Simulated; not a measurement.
# A Hubbard U under G0W0: GaCuSe2 (I-42d)

Wanted: the sensitivity of G0W0 for GaCuSe2 (I-42d) to the U on Cu d.

Calculated with an electronic-structure code; G0W0 on a series of starts, plane waves, PAW.

**The experiments to reproduce.**

- Gap 1.7 eV: thermal gap from Hall coefficient in intrinsic region, perpendicular to c; temperature-dependent Hall effect; bulk crystal (n-type Bridgman-grown single crystal) (“Growth and anisotropy of transport properties of CuGaSe2 single crystals”, 2018, pmc:6251020).

- Gap 1.72 eV: thermal gap from intrinsic conductivity perpendicular to c, 380-530 K; temperature-dependent electrical conductivity; bulk crystal (n-type Bridgman-grown single crystal) (“Growth and anisotropy of transport properties of CuGaSe2 single crystals”, 2018, pmc:6251020).

This is a report of a sequence of runs, with most program output left out.

In doubt: one-shot GW on d or f shells is unsure, so the values of those runs are not to be relied on.

## (1) The starting structure

It takes space group I-42d (No. 122, tetragonal). The conventional cell has a = 5.619 Å, b = 5.619 Å, c = 11.026 Å, α = 90.00°, β = 90.00°, γ = 90.00°. Ga has 4 Se at 2.42 Å nearest. Nearest to Cu lie 4 Se at 2.42 Å. Se has 2 Ga at 2.42 Å and 2 Cu at 2.42 Å nearest. Farther neighbours and most contacts between anions are not listed.

The cell and positions come from the Crystallography Open Database and are kept as given unless a step says otherwise.

## (2) Start PBE

G0W0 replaces the xc potential by the self-energy, built once from these orbitals. Only a window of levels is corrected, while the sums run over the empty bands that the input names. This step takes PAW set soft_1 files.

This step: G0W0 on PBE, plane waves, PAW; PAW set soft_1.

Input file input.yaml:

```yaml
crystal:
  lattice:
    - [-2.80955, 2.80955, 5.513]
    - [2.80955, -2.80955, 5.513]
    - [2.80955, 2.80955, -5.513]
  atoms:
    - { symbol: Ga, position: [0.5, 0.5, 0.0] }
    - { symbol: Ga, position: [0.25, 0.75, 0.5] }
    - { symbol: Cu, position: [0.0, 0.0, 0.0] }
    - { symbol: Cu, position: [0.75, 0.25, 0.5] }
    - { symbol: Se, position: [0.375, 0.37562, 0.50062] }
    - { symbol: Se, position: [0.62438, 0.125, 0.99938] }
    - { symbol: Se, position: [0.875, 0.87438, 0.49938] }
    - { symbol: Se, position: [0.12562, 0.625, 0.00062] }
kpoints:
  mp_grid: { grid: [4, 4, 4] }
hamiltonian:
  xc: pbe
  pseudopotentials: { kind: paw, paw: { folder: soft_1 } }
scf:
  occupations: { method: fixed }
gw:
  n_empty_bands: 726
  ecut_chi: 150.0
  qp_bands: [v2, c2]
  qp_kpoints: band_edges
  screening: { model: contour_deformation }
```

Run with:

```console
$ dft run input.yaml --threads 2 --pin off --max-ram 92160MiB --backend cuda --events-out ev --progress --plain --runs-dir out --devices 1 --max-vram 13GiB
```

Elapsed: 1.8 min, on 1 × NVIDIA H100 80GB HBM3 (shared by 6 runs) with 2 threads of AMD EPYC 7R13 (Zen 3), shared host; peak memory 3.3 GiB.

This step gave:

```
bands summed                                 : 790
RPA ε∞ on this mesh (eigenvalues)            : 45.69, 45.69, 136.1
plane waves in the screening matrix          : 727
q-points in the mesh                         : 64
G0W0 gap on the mesh                         : 0.6940 eV
k of the valence top                         : 0, 0, 0
k of the conduction bottom                   : 0, 0, 0
starting gap on the mesh                     : 0.2316 eV
Z at the valence top                         : 0.6656
Z at the conduction bottom                   : 0.7270
least direct G0W0 gap on the computed points : 0.6940 eV
```

The gap on the mesh goes from 0.23 eV to 0.69 eV, a correction of +0.46 eV. Between the two edge states, bare exchange in place of the xc potential would open the gap by 8.64 eV, and correlation takes back 8.18 eV.

## (3) Start PBE+U(Cu-d,2)

A Hubbard term shifts the chosen shell in the start, and with it the screening and the orbitals.

This step: G0W0 on PBE+U, plane waves, PAW; PAW set soft_1.

Edit input.yaml of step 2 so:

```diff
@@ -18,2 +18,5 @@
   xc: pbe
+  hubbard:
+    projectors: ortho-atomic
+    sites: [{ species: Cu, l: d, u_eff: 2.0 }]
   pseudopotentials: { kind: paw, paw: { folder: soft_1 } }
```

Wall time 1.7 min (1 × NVIDIA H100 80GB HBM3 (shared by 6 runs) with 2 threads); peak memory 3.3 GiB; 2.4 min of CPU time.

This step gave:

| Item | Value |
| --- | --- |
| bands summed | 790 |
| RPA ε∞ on this mesh (eigenvalues) | 17.88, 17.88, 26.61 |
| plane waves in the screening matrix | 727 |
| q-points in the mesh | 64 |
| G0W0 gap on the mesh | 0.9112 eV |
| k of the valence top | 0, 0, 0 |
| k of the conduction bottom | 0, 0, 0 |
| starting gap on the mesh | 0.4727 eV |
| Z at the valence top | 0.7007 |
| Z at the conduction bottom | 0.7476 |
| least direct G0W0 gap on the computed points | 0.9112 eV |

Against the run with 4×4×4 mesh, 726 empty bands, screening to 150 eV, PAW set soft_1 files on PBE, the gap moves by +0.22 eV, while the start moved by +0.24 eV.

## (4) Start PBE+U(Cu-d,3)

Edit input.yaml of step 3 so:

```diff
@@ -20,3 +20,3 @@
     projectors: ortho-atomic
-    sites: [{ species: Cu, l: d, u_eff: 2.0 }]
+    sites: [{ species: Cu, l: d, u_eff: 3.0 }]
   pseudopotentials: { kind: paw, paw: { folder: soft_1 } }
```

Run time: 98 s. Hardware: 1 × NVIDIA H100 80GB HBM3 (shared by 6 runs) with 2 threads; peak memory 3.3 GiB; 2.4 min of CPU time.

Numbers from this step:

* bands summed: 790
* RPA ε∞ on this mesh (eigenvalues): 14.52, 14.52, 19.11
* plane waves in the screening matrix: 727
* G0W0 gap on the mesh: 1.020 eV
* k of the valence top: 0, 0, 0
* k of the conduction bottom: 0, 0, 0
* starting gap on the mesh: 0.5750 eV
* least direct G0W0 gap on the computed points: 1.020 eV

Against the run with 4×4×4 mesh, 726 empty bands, screening to 150 eV, PAW set soft_1 files on PBE+U(Cu-d,2), the gap moves by +0.11 eV, while the start moved by +0.10 eV.

## (5) Start PBE+U(Cu-d,6)

Edit input.yaml of step 4 so:

```diff
@@ -20,3 +20,3 @@
     projectors: ortho-atomic
-    sites: [{ species: Cu, l: d, u_eff: 3.0 }]
+    sites: [{ species: Cu, l: d, u_eff: 6.0 }]
   pseudopotentials: { kind: paw, paw: { folder: soft_1 } }
```

The job ended after 2.3 min (1 × NVIDIA H100 80GB HBM3 (shared by 6 runs) with 2 threads; peak memory 3.3 GiB; 3.2 min of CPU time).

This step gave:

```
bands summed                                 : 790
RPA ε∞ on this mesh (eigenvalues)            : 10.72, 10.72, 12.24
plane waves in the screening matrix          : 727
G0W0 gap on the mesh                         : 1.320 eV
k of the valence top                         : 0, 0, 0
k of the conduction bottom                   : 0, 0, 0
starting gap on the mesh                     : 0.8140 eV
least direct G0W0 gap on the computed points : 1.320 eV
```

Against the run with 4×4×4 mesh, 726 empty bands, screening to 150 eV, PAW set soft_1 files on PBE+U(Cu-d,3), the gap moves by +0.30 eV, while the start moved by +0.24 eV.

## (6) The series

All with 4×4×4 mesh, 726 empty bands, screening to 150 eV, PAW set soft_1 files. Times are wall times on 1 × NVIDIA H100 80GB HBM3 (shared by 6 runs) with 2 threads of AMD EPYC 7R13 (Zen 3), shared host, good to a factor of about two.

| U on Cu d (eV) | starting gap (eV) | G0W0 gap (eV) | shift (eV) | mean RPA ε∞ | time |
| --- | --- | --- | --- | --- | --- |
| 0 | 0.23 | 0.69 | +0.46 | 75.82 | 1.8 min |
| 2 | 0.47 | 0.91 | +0.44 | 20.79 | 1.7 min |
| 3 | 0.58 | 1.02 | +0.45 | 16.05 | 98 s |
| 6 | 0.81 | 1.32 | +0.51 | 11.22 | 2.3 min |

## (7) Outcome

```yaml
pbe: start 0.23 eV, G0W0 0.69 eV
pbe_u_cu_d_2: start 0.47 eV, G0W0 0.91 eV
pbe_u_cu_d_3: start 0.58 eV, G0W0 1.02 eV
pbe_u_cu_d_6: start 0.81 eV, G0W0 1.32 eV
known_limits: not at the basis limit; mesh may overstate the screening; d shell near the gap, gap tends to lie low; no spin-orbit coupling; coarse k mesh
```

In words: From 0 to 6 eV the starting gap changes by +0.58 eV and the G0W0 gap by +0.63 eV, while the mean ε∞ goes from 75.82 to 11.22. The correction stays positive over the whole series, so no start here reproduces itself. Against experiment, by G0W0@PBE: the gap of 0.69 eV lies −1.01 eV from the measured 1.7 eV (transport, 2018); the gap of 0.69 eV lies −1.03 eV from the measured 1.72 eV (transport, 2018). The fundamental gap at the top of the series is 1.32 eV. These are gaps on a coarse mesh. The calculation has static nuclei and no excitons; a measured gap holds zero-point and thermal motion, which mostly lowers it. Bands and cutoff are finite, so the gap is not at the basis limit. The miss can reach some tenths of an eV and take either sign; the mesh is an error of its own. The 4×4×4 mesh is coarse for this cell (its supercell is 27 Å along the shortest edge). The RPA ε∞ on it, from the PBE start, is 45.69 and 136.09; such meshes misread the long-range screening, most where the gap is narrow. For the PBE start: The RPA ε∞ on this mesh reaches over 25; with a narrow direct gap a coarse mesh can overstate it, and the correction is then too small. A d shell, filled or nearly so, lies near the gap. One-shot GW converges very slowly in bands there, not always from below, and on a semilocal start the gap tends to come out low; starts rich in exact exchange can overshoot instead. The many-body steps are scalar-relativistic: spin-orbit coupling is not in them.

[Paths, hosts, dates, memory and timing lines, banners, echoed tables and standing remarks are left out of the program output.]

[Logs are printed without paths, hosts, clocks, repeated set-up lines and the standing remarks that a program may print on its own settings, such as how far it seeks lower states.]

[Runs of the session that timed out or met a known fault of the program may be left out.]

[Cells called generated may have been cut or substituted from an entry of the Crystallography Open Database or the Materials Project.]

[Hosts, paths, dates, database ids (printed as entryN), source tags and the programs' standing remarks are cut or masked in the printed files.]
